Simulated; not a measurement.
## Charge state +2 of V_B (site 2) in B (R-3m)

Wanted: the geometry of V_B (site 2) at charge +2 in B (R-3m), and the states that it brings. We take a cell of 96 host atoms with 1 B taken out.

Calculated with an electronic-structure code; plane-wave PAW DFT, PBEsol; relaxation and single points of a defect supercell at fixed charge in a uniform background.

### 1. The structure

The cell holds 95 atoms: 95 B. Cell: a = 10.057 Å, b = 10.057 Å, c = 10.057 Å, α = 58.0°, β = 58.0°, γ = 58.0°. It derives from B (space group R-3m). Nearest the centre at fractional (0.611, 0.611, 0.315): B58 at 1.77 Å, B35 at 1.77 Å, B74 at 1.79 Å, B29 at 1.79 Å, B52 at 1.79 Å, B80 at 1.99 Å, B79 at 1.99 Å, B36 at 2.67 Å. The cell carries charge +2.

Screening for the image-charge correction: ε∞ = (10.40, 10.40, 7.74), ε0 = (10.58, 10.58, 7.78), from a response run on this crystal (DFPT, PBEsol) at that run's own cell.

The cell's shortest repeat is 9.8 Å.

The total moment is held at 1 μB.

### 2. Geometry, PBEsol

Each atom starts 0.05 Å or so off its site in a random direction: a symmetric start keeps its symmetry, and would miss off-centre moves and Jahn–Teller distortions. Forces are taken at one point at (¼, ¼, ¼). The cell holds 2 electrons fewer than the neutral one, with a uniform background that keeps it neutral on the whole. The electron count is odd, so at least one spin is unpaired; this run locks the moment at 1 μB.

qp2_M1.relax/input.yaml reads:

```yaml
crystal:
  lattice:
    - [2.43814393, 1.40766305, 4.16643309]
    - [-2.43814393, 1.40766305, 4.16643309]
    - [0.0, -2.8153261, 4.16643309]
  atoms:
    - { symbol: B, position: [0.01061714, 0.65382302, 0.01061714] }
    - { symbol: B, position: [0.01061714, 0.01061714, 0.65382302] }
    - { symbol: B, position: [0.65382302, 0.01061714, 0.01061714] }
    - { symbol: B, position: [0.34617698, 0.98938286, 0.98938286] }
    - { symbol: B, position: [0.98938286, 0.34617698, 0.98938286] }
    - { symbol: B, position: [0.98938286, 0.98938286, 0.34617698] }
    - { symbol: B, position: [0.22158835, 0.62980812, 0.22158835] }
    - { symbol: B, position: [0.22158835, 0.22158835, 0.62980812] }
    - { symbol: B, position: [0.62980812, 0.22158835, 0.22158835] }
    - { symbol: B, position: [0.37019188, 0.77841165, 0.77841165] }
    - { symbol: B, position: [0.77841165, 0.37019188, 0.77841165] }
    - { symbol: B, position: [0.77841165, 0.77841165, 0.37019188] }
  supercell: [2, 2, 2]
  defects: [{ vacancy: 79 }]
total_charge: 2
basis:
  ecutwfc: 420
  xc_grid: 2
hamiltonian:
  xc: pbesol
  pseudopotentials: { kind: paw, paw: { folder: soft_1 }, xc_functional: pbe }
kpoints:
  mp_grid: { grid: [1, 1, 1], shift: [0.25, 0.25, 0.25] }
magnetization:
  spin_polarized: true
  initial_magnetization: 1
  spin_locking: { lock_magnetization: hard }
scf:
  occupations: { method: fixed }
  max_iter: 80
output:
  forces: true
  charged_corrections: { epsilon: [10.4, 10.4, 7.74], static_epsilon: [10.58, 10.58, 7.78] }
relax:
  f_tol: 0.02
  max_steps: 80
  random_displacement: { amplitude: 0.05, seed: 3877 }
checkpoint:
  write: "../qp2_M1.relax.run"
  compress: false
  write_wavefunctions: true
  write_every: 100000
```

On the command line:

```
$ dft run input.yaml --threads 4 --pin off --max-ram 7536MiB --backend cpu --events-out ev --progress --plain --runs-dir out
```

Numbers of over 12 decimals in the logs are rounded to 6 here.

Log:

```text
[... repeated set-up lines and file paths are left out, and long positions are rounded to six places ...]
Engine: dft, x86_64-unknown-linux-gnu
Pseudopotentials: kind: paw
Pseudopotential: B, paw, valence charge 3, recommended cutoff 420 eV (normal), soft_1/B.paw
Functional definition: PBEsol
  exchange = pbesol_x
  correlation = pbesol_c
Crystal: 95 atoms, lattice volume = 686.379 Å³
Basis set: ecut = 420 eV, 13449 PW (Γ), exchange–correlation on 144×144×144 points (8 copies of the dense FFT grid, shifted against one another)
Bands: 237, of which v1, the nominal top of the filled ones, is band 142 counted from 1 (141 counted from 0)
Symmetry: 1 space group operations
k-points: 1
Non-local potential: B, projectors of the file, l = 0: 2, l = 1: 2, l = 2: 1
PAW form: soft (Blöchl's): semilocal exchange-correlation on the pseudo side does not see the compensation charge
PAW frozen core: B, regenerated for the run's functional, and the local potential with it (the file was generated under x = pbe(κ = 0.804, μ = 0.219515), c = pbe(β = 0.066725))
PAW one-centre angular grid: B, 110 points (default); XC on 64 Gauss nodes
Initial density: superposition of atomic densities (chi_scale 0.1, normalization cell)
Starting moments: Σ|m| = 1 μB on 95 of 95 sites
Initial wavefunctions: pseudopotential atomic-orbital guess
Functional: x = pbesol(κ = 0.804, μ = 0.123457), c = pbesol(β = 0.046)
SCF iter   1: F=—  HF=-14549.833213 eV  |F-HF|=—  |Δ(HF+E_count)|=         —  Δρ=4.82e-2 (↑4.74e-2 ↓4.82e-2)  dr2=1.00e2  dr2_m=1.07e-1  M=1.000 μB ∫|m|=1.001 μB  β_m=0.30  ethr=3.10e-3  ⟨swp⟩=4.0  Hψ=1950  notcnv=0  defer=186
preconditioner: auto → Resta (q_TF=auto, 2.354 Å⁻¹)  ε∞=4.5  [insulator: Δε(μ)=0.239 eV  Ē_g=12.824 eV  n_scr=156 (ndim 8)  ℏωp=23.8 eV  f_vac=0.000  ε∞_Penn≈4.5]
spin=Collinear: Resta preconditioning applied to the charge; magnetization (m = ρ↑ − ρ↓) channel mixes plain (no charge-response kernel on spin).
SCF iter   2: F=—  HF=-14531.596410 eV  |F-HF|=—  |Δ(HF+E_count)|=    1.82e1  Δρ=3.33e-2 (↑3.33e-2 ↓3.32e-2)  dr2=4.61e1  dr2_m=3.20e-2  M=1.000 μB ∫|m|=1.029 μB  β_m=0.60  ethr=3.10e-3  ⟨swp⟩=2.0  Hψ=685  notcnv=0  defer=187
SCF iter   3: F=—  HF=-14518.265284 eV  |F-HF|=—  |Δ(HF+E_count)|=    1.33e1  Δρ=1.79e-2 (↑1.35e-2 ↓1.79e-2)  dr2=2.57e1  dr2_m=1.25e-1  M=1.000 μB ∫|m|=1.167 μB  β_m=0.50  ethr=3.10e-3  ⟨swp⟩=3.0  Hψ=851  notcnv=0  defer=187
SCF iter   4: F=—  HF=-14515.184156 eV  |F-HF|=—  |Δ(HF+E_count)|=    3.08e0  Δρ=4.53e-3 (↑4.53e-3 ↓4.12e-3)  dr2=7.90e-1  dr2_m=1.56e-2  M=1.000 μB ∫|m|=1.226 μB  β_m=0.60  ethr=3.10e-3  ⟨swp⟩=2.5  Hψ=493  notcnv=0  defer=187
SCF iter   5: F=—  HF=-14515.053772 eV  |F-HF|=—  |Δ(HF+E_count)|=   1.30e-1  Δρ=2.11e-3 (↑2.11e-3 ↓1.99e-3)  dr2=1.48e-1  dr2_m=3.71e-3  M=1.000 μB ∫|m|=1.174 μB  β_m=0.77  ethr=2.79e-4  ⟨swp⟩=2.5  Hψ=709  notcnv=0  defer=187
SCF iter   6: F=—  HF=-14515.059378 eV  |F-HF|=—  |Δ(HF+E_count)|=   5.61e-3  Δρ=5.13e-4 (↑5.13e-4 ↓5.09e-4)  dr2=1.24e-2  dr2_m=5.03e-5  M=1.000 μB ∫|m|=1.120 μB  β_m=0.83  ethr=5.25e-5  ⟨swp⟩=2.5  Hψ=571  notcnv=0  defer=187
SCF iter   7: F=—  HF=-14515.063321 eV  |F-HF|=—  |Δ(HF+E_count)|=   3.94e-3  Δρ=2.47e-4 (↑2.12e-4 ↓2.47e-4)  dr2=3.91e-3  dr2_m=1.82e-5  M=1.000 μB ∫|m|=1.116 μB  β_m=0.83  ethr=4.37e-6  ⟨swp⟩=2.0  Hψ=531  notcnv=0  defer=187
SCF iter   8: F=—  HF=-14515.064014 eV  |F-HF|=—  |Δ(HF+E_count)|=   6.94e-4  Δρ=9.82e-5 (↑7.71e-5 ↓9.82e-5)  dr2=4.25e-4  dr2_m=1.32e-5  M=1.000 μB ∫|m|=1.115 μB  β_m=0.88  ethr=1.38e-6  ⟨swp⟩=2.0  Hψ=605  notcnv=0  defer=180
SCF iter   9: F=—  HF=-14515.064139 eV  |F-HF|=—  |Δ(HF+E_count)|=   1.25e-4  Δρ=4.21e-5 (↑2.58e-5 ↓4.21e-5)  dr2=8.75e-5  dr2_m=2.38e-6  M=1.000 μB ∫|m|=1.115 μB  β_m=0.84  ethr=1.50e-7  ⟨swp⟩=2.0  Hψ=474  notcnv=0  defer=182
SCF iter  10: F=—  HF=-14515.064144 eV  |F-HF|=—  |Δ(HF+E_count)|=   4.34e-6  Δρ=1.42e-5 (↑1.00e-5 ↓1.42e-5)  dr2=1.17e-5  dr2_m=1.74e-7  M=1.000 μB ∫|m|=1.115 μB  β_m=0.85  ethr=3.09e-8  ⟨swp⟩=2.0  Hψ=474  notcnv=0  defer=183
SCF iter  11: F=-14515.064142 eV  HF=-14515.064143 eV  |F-HF|=1.61e-6  |Δ(HF+E_count)|=   4.33e-7  Δρ=5.73e-6 (↑4.76e-6 ↓5.73e-6)  dr2=2.02e-6  dr2_m=2.47e-8  M=1.000 μB ∫|m|=1.115 μB  ethr=3.53e-9  ⟨swp⟩=3.5  Hψ=1035  notcnv=0
SCF 1 converged in 11 iterations: F = -14515.064142 eV  dr2 = 2.02e-6
  greatest PAW one-centre occupation: 0.556 electrons in one spin orbital (limit 2), on the B atom at site 51 (counted from 0), in its partial waves of l = 0
relax step   1: F+E_penalty+E_count = -14515.06414171 eV  Δ(F+E_penalty+E_count) = +0.000e0 eV  max|allowed force component| = 3.554e0 eV/Å  Δτ_max = 0.0000 Å  (11 SCF iters, dr2 threshold 1.00e-5 eV, accepted)
[... the SCF cycles and remarks between the steps are left out from here to the last step ...]
relax step   2: F+E_penalty+E_count = -14517.45358467 eV  Δ(F+E_penalty+E_count) = -2.389e0 eV  max|allowed force component| = 2.059e0 eV/Å  Δτ_max = 0.0989 Å  (5 SCF iters, dr2 threshold 1.00e-4 eV, accepted)
relax step   3: F+E_penalty+E_count = -14518.01251471 eV  Δ(F+E_penalty+E_count) = -5.589e-1 eV  max|allowed force component| = 1.320e0 eV/Å  Δτ_max = 0.2000 Å  (6 SCF iters, dr2 threshold 1.00e-4 eV, accepted)
relax step   4: F+E_penalty+E_count = -14518.27084413 eV  Δ(F+E_penalty+E_count) = -2.583e-1 eV  max|allowed force component| = 1.681e0 eV/Å  Δτ_max = 0.1733 Å  (6 SCF iters, dr2 threshold 1.00e-4 eV, accepted)
relax step   5: F+E_penalty+E_count = -14518.45391800 eV  Δ(F+E_penalty+E_count) = -1.831e-1 eV  max|allowed force component| = 2.698e-1 eV/Å  Δτ_max = 0.0730 Å  (5 SCF iters, dr2 threshold 1.00e-4 eV, accepted)
relax step   6: F+E_penalty+E_count = -14518.45960693 eV  Δ(F+E_penalty+E_count) = -5.689e-3 eV  max|allowed force component| = 4.389e-2 eV/Å  Δτ_max = 0.0105 Å  (4 SCF iters, dr2 threshold 4.55e-6 eV, accepted)
SCF iter   1: F=—  HF=-14518.460032 eV  |F-HF|=—  |Δ(HF+E_count)|=         —  Δρ=1.07e-4 (↑1.07e-4 ↓1.07e-4)  dr2=5.46e-4  dr2_m=1.30e-7  M=1.000 μB ∫|m|=1.111 μB  β_m=0.30  ethr=2.66e-6  ⟨swp⟩=4.0  Hψ=881  notcnv=0  defer=187
SCF iter   2: F=—  HF=-14518.459944 eV  |F-HF|=—  |Δ(HF+E_count)|=   8.77e-5  Δρ=6.87e-5 (↑6.85e-5 ↓6.87e-5)  dr2=1.52e-4  dr2_m=6.83e-8  M=1.000 μB ∫|m|=1.111 μB  β_m=0.49  ethr=1.93e-7  ⟨swp⟩=1.0  Hψ=490  notcnv=0  defer=175
SCF iter   3: F=—  HF=-14518.459908 eV  |F-HF|=—  |Δ(HF+E_count)|=   3.57e-5  Δρ=1.84e-5 (↑1.84e-5 ↓1.84e-5)  dr2=6.18e-6  dr2_m=9.01e-9  M=1.000 μB ∫|m|=1.111 μB  β_m=0.65  ethr=5.39e-8  ⟨swp⟩=2.0  Hψ=458  notcnv=0  defer=175
SCF iter   4: F=—  HF=-14518.460088 eV  |F-HF|=—  |Δ(HF+E_count)|=   1.80e-4  Δρ=2.37e-6 (↑2.36e-6 ↓2.37e-6)  dr2=1.35e-7  dr2_m=4.54e-10  M=1.000 μB ∫|m|=1.111 μB  β_m=0.71  ethr=2.18e-9  ⟨swp⟩=2.0  Hψ=557  notcnv=0  defer=175
SCF iter   5: F=-14518.460088 eV  HF=-14518.460088 eV  |F-HF|=6.33e-9  |Δ(HF+E_count)|=   1.48e-8  Δρ=6.10e-7 (↑6.10e-7 ↓6.03e-7)  dr2=1.47e-8  dr2_m=4.96e-11  M=1.000 μB ∫|m|=1.111 μB  ethr=3.53e-11  ⟨swp⟩=3.0  Hψ=1048  notcnv=0
SCF 7 converged in 5 iterations: F = -14518.460088 eV  dr2 = 1.47e-8
relax step   7: F+E_penalty+E_count = -14518.46008821 eV  Δ(F+E_penalty+E_count) = -4.813e-4 eV  max|allowed force component| = 1.343e-2 eV/Å  Δτ_max = 0.0025 Å  (5 SCF iters, accepted)
NSCF: frozen V_eff on 1 k-points
the band table was solved once a step of the walk had ended and its energy, with any forces and stress, was formed, with the checks that follow a solve (2520 applications of the Hamiltonian). They found nothing against the state; [...]
SCF converged after 5 iterations
Magnetization: 1.0000 μB (142.0000 up, 141.0000 down)
Absolute magnetization: 1.1131 μB (∫|ρ↑−ρ↓|, with the PAW one-centre terms)
Spin contamination: 0.0007 ħ² per cell (⟨S²⟩ above its minimum at these occupations)
Per-site moments (μB) at R_I (Å): [(4.719061533370976e-5, 0.685692), (-0.000200501, 0.685745), (4.6697846086374224e-5, 0.685696), [... 92 left out ...]
Free energy (F): -14518.460088 eV
Harris-Foulkes:  -14518.460088 eV  (|F-HF|=6.33e-9)
Internal energy: -14518.460088 eV  (E = F + TS)
E sigma→0 (E₀):  -14518.460088 eV
Fermi energy:    8.871462 (↑ 8.871462, ↓ 8.301038) eV
--- Per-component energies (eV) ---
  E_band       = 712.473496
  E_kinetic    = 4705.973261
  E_local      = -2547.817328  (includes V_loc(G=0)·N_el)
  E_nonlocal   = 750.382486
  E_hartree    = 849.886843
  E_xc         = -3091.987691
  E_vxc        = -3649.799142  (∫ρ·V_xc dr)
  E_paw        = -7127.061439  (= ΣΔE_a)
  E_vpaw       = -246.040100  (= ΣTr[D̂ρ^β])
  E_aug_tail   = 0.000627  (compensation charges beyond the density's cutoff)
  E_ewald      = -8059.234383
  E_core_change = 1.397536  (= ΣΔE_core)
  E_smearing   = -0.000000  (= −TS)
  E_closure    = 0.000000  (closes the sum)
  E_deformation_potential = 37.609887  (in the stress; not in F)
  Σ components = -14518.460088   (vs F -14518.460088, Δ=0.00e0)
--- Forces (eV/Å), atoms counted from 1 ---
  atom   1  B     -0.00219191    -0.00576777     0.00093000
  atom   2  B     -0.00091625    -0.00044461     0.00189623
  [... 26 atoms left out ...]
  atom  29  B      0.00305331     0.00072508    -0.00374679
  [... 5 atoms left out ...]
  atom  35  B     -0.00469998     0.00052868     0.00332325
  atom  36  B     -0.00299230     0.00151883    -0.00089320
  [... 2 atoms left out ...]
  atom  39  B      0.00077932     0.00060538    -0.00116904
  [... 12 atoms left out ...]
  atom  52  B     -0.00126832     0.00272441    -0.00396282
  [... 5 atoms left out ...]
  atom  58  B      0.00230577     0.00056585     0.00122471
  [... 1 atom left out ...]
  atom  60  B      0.00411034     0.00652204    -0.00255285
  [... 13 atoms left out ...]
  atom  74  B      0.00221418    -0.00478303    -0.00155927
  [... 4 atoms left out ...]
  atom  79  B      0.01215315    -0.00196406     0.00132176
  atom  80  B     -0.01343268    -0.00305778     0.00060403
  [... 15 atoms left out ...]
  max |Σ_I F_I| component: 8.07e-6 eV/Å
--- Charged-cell corrections in eV (Makov–Payne, q = +2.000 e, ε = [10.580, 10.580, 7.780]) ---
  F (periodic)     = -14518.460088  (uncorrected; the corrections below are reported, never added to it)
  E_corr1          = +0.980659  (monopole, q²α_M/2ε̄L, of the cell on which ε is isotropic)
  F Makov-Payne    = -14517.479430  (F + E_corr1; no measured alignment; for a localised charge, not one spread in a band: unchecked)
  no potential alignment in this run, which stands beside a crystal: run the host's input off dft write-host-input, and read the two finished runs by dft place-levels (neither reads a slab, a wire or a sheet, whose cell leaves a vacuum)
--- Band table (eV) ---
  k-point 0 ↑: bands = ["-7.1048", "-6.6479", "-6.2676", "-6.2394", [... 229 left out ...] "18.5244", "18.5863", "18.6861", "18.7109"]
  k-point 0 ↓: bands = ["-7.0717", "-6.6348", "-6.2336", "-6.2015", [... 229 left out ...] "18.5467", "18.6109", "18.7109", "18.7345"]
--- Relaxed structure (7 steps of the walk, 7 accepted, 0 SCFs on fresh bases) ---
  F+E_penalty+E_count = -14518.46008821 eV   max|allowed force component| = 1.343e-2 eV/Å
  atoms:
    - { symbol: B, position: [0.001057, 0.329018, 0.007626] }
    - { symbol: B, position: [0.005401, 0.005767, 0.325251] }
    [... 26 atoms left out ...]
    - { symbol: B, position: [0.484954, 0.671793, 0.503200] }
    [... 5 atoms left out ...]
    - { symbol: B, position: [0.378994, 0.691401, 0.396435] }
    - { symbol: B, position: [0.398290, 0.875887, 0.191918] }
    [... 2 atoms left out ...]
    - { symbol: B, position: [0.325311, 0.504745, 0.507676] }
    [... 12 atoms left out ...]
    - { symbol: B, position: [0.671393, 0.485326, 0.503232] }
    [... 5 atoms left out ...]
    - { symbol: B, position: [0.691015, 0.379364, 0.396465] }
    [... 1 atom left out ...]
    - { symbol: B, position: [0.875487, 0.398672, 0.191972] }
    [... 13 atoms left out ...]
    - { symbol: B, position: [0.503554, 0.504006, 0.334204] }
    [... 4 atoms left out ...]
    - { symbol: B, position: [0.626854, 0.805288, 0.109157] }
    - { symbol: B, position: [0.804895, 0.627233, 0.109180] }
    [... 15 atoms left out ...]
```

Wall time 34 s (4 threads of AMD EPYC 9B45 (Zen 5), shared host); peak memory 2 GiB; 2.1 min of CPU time.

Step by step:

| step | energy less that of the first step (eV) | largest force component (eV/Å) |
| --- | --- | --- |
| 1 | 0.0000 | 3.5544 |
| 2 | -2.3894 | 2.0593 |
| 3 | -2.9484 | 1.3199 |
| 4 | -3.2067 | 1.6810 |
| 5 | -3.3898 | 0.2698 |
| 6 | -3.3955 | 0.0439 |
| 7 | -3.3959 | 0.0134 |

The atoms that moved most (Å, from the sites as typed, ahead of the random displacement, the mean shift of all atoms taken out):

| atom | dx | dy | dz | length |
| --- | --- | --- | --- | --- |
| B79 | 0.127 | 0.025 | 0.041 | 0.136 |
| B80 | -0.127 | 0.025 | 0.041 | 0.136 |
| B60 | -0.111 | -0.053 | 0.023 | 0.125 |
| B36 | 0.111 | -0.052 | 0.022 | 0.125 |
| B58 | 0.079 | -0.054 | 0.028 | 0.100 |
| B35 | -0.079 | -0.054 | 0.028 | 0.099 |
| B52 | 0.039 | -0.081 | -0.020 | 0.093 |
| B29 | -0.039 | -0.081 | -0.020 | 0.092 |

The largest force component ends at 0.0134 eV/Å, within the tolerance of 0.02 eV/Å. The energy fell by 3.40 eV, counted from the randomly displaced start.

The atoms nearest to the centre after the run:

| atom | distance (Å) |
| --- | --- |
| B74 | 1.772 |
| B52 | 1.851 |
| B58 | 1.852 |
| B29 | 1.853 |
| B35 | 1.855 |
| B80 | 1.954 |
| B79 | 1.956 |
| B60 | 2.541 |
| B36 | 2.544 |

Among the atoms that came to bonding distance: B79–B80 1.74 Å (from 1.99).

### 3. Single point

Defect states can disperse in a cell of this size, so the energy is taken again at a 2×2×2 shifted mesh, on the relaxed structure. This run also reports how far each state near the gap is spread, and the spin density at the nuclei.

The sampling is now a 2×2×2 shifted mesh.

qp2_M1.point/input.yaml reads:

```yaml
crystal:
  checkpoint: "../qp2_M1.relax.run"
  host: checkpoint
total_charge: 2
basis:
  ecutwfc: 420
  xc_grid: 2
hamiltonian:
  xc: pbesol
  pseudopotentials: { kind: paw, paw: { folder: soft_1 }, xc_functional: pbe }
kpoints:
  mp_grid: { grid: [2, 2, 2], shift: [0.5, 0.5, 0.5] }
magnetization:
  spin_polarized: true
  initial_magnetization: 1
  spin_locking: { lock_magnetization: hard }
scf:
  occupations: { method: fermi_dirac, width: 0.01 }
  max_iter: 80
output:
  forces: true
  eigenvalues: true
  charged_corrections:
    epsilon: [10.4, 10.4, 7.74]
    static_epsilon: [10.58, 10.58, 7.78]
    defect_position: [0.610794, 0.610794, 0.314904]
  eigenstates: { localisation: true }
  populations: true
  efg: {}
checkpoint:
  read: "../qp2_M1.relax.run"
  write: "../qp2_M1.point.run"
  compress: false
  write_wavefunctions: false
  write_every: 100000
```

Log:

```text
Error: inconsistent input (output.charged_corrections.static_epsilon): in a host of one element the moves of its sublattices along the charge's field cancel in the sum by which one of two constants is taken: a run that moves no atom types one constant, with [...]
```

The job ended after 0.09 s (4 threads; peak memory 0.095 GiB).

The input was rejected at the start.

The program's message: “Error: inconsistent input (output.charged_corrections.static_epsilon): in a host of one element the moves of its sublattices along the charge's field cancel in the sum by which one of two constants is …”

### 4. Outcome

```json
{
 "charge": "+2",
 "total moment": "1.00 μB, locked in the input",
 "energy gained in the first finished relaxation of this state as set up": "3.40 eV, from the randomly displaced start",
 "largest displacement from the ideal sites": "0.14 Å",
 "atoms nearest to the centre": "B 1.77, B 1.85, B 1.85, B 1.85, B 1.85, B 1.95, B 1.96 Å"
}
```

**Reading.** At charge +2 the cell relaxes by 3.40 eV from its start (a figure that depends in part on that start) in its first finished relaxation; after the last one (PBEsol) atoms stand up to 0.14 Å from the ideal sites. The energy fell by 3.396 eV from the randomly displaced start; against the sites as typed, B79 ends farthest off, by 0.14 Å, once the mean shift is taken out. The character of the states at the filling edge was not obtained, because no run with that analysis finished for this charge. Limits: one k-point off the zone centre stands for the whole zone; PBEsol makes the gap too small and tends to spread out bound carriers.

[Logs are printed without paths, hosts, clocks, repeated set-up lines and the standing remarks that a program may print on its own settings, such as how far it seeks lower states.]

[Hosts, paths, dates, database ids (printed as entryN), source tags and the programs' standing remarks are cut or masked in the printed files.]

[A defect's name tells the site on which it was built; relaxed atoms can leave that site.]

[For some hosts the program warned that the k-mesh of the response run may be too coarse for force constants and the static dielectric constant; such warnings are not shown here.]
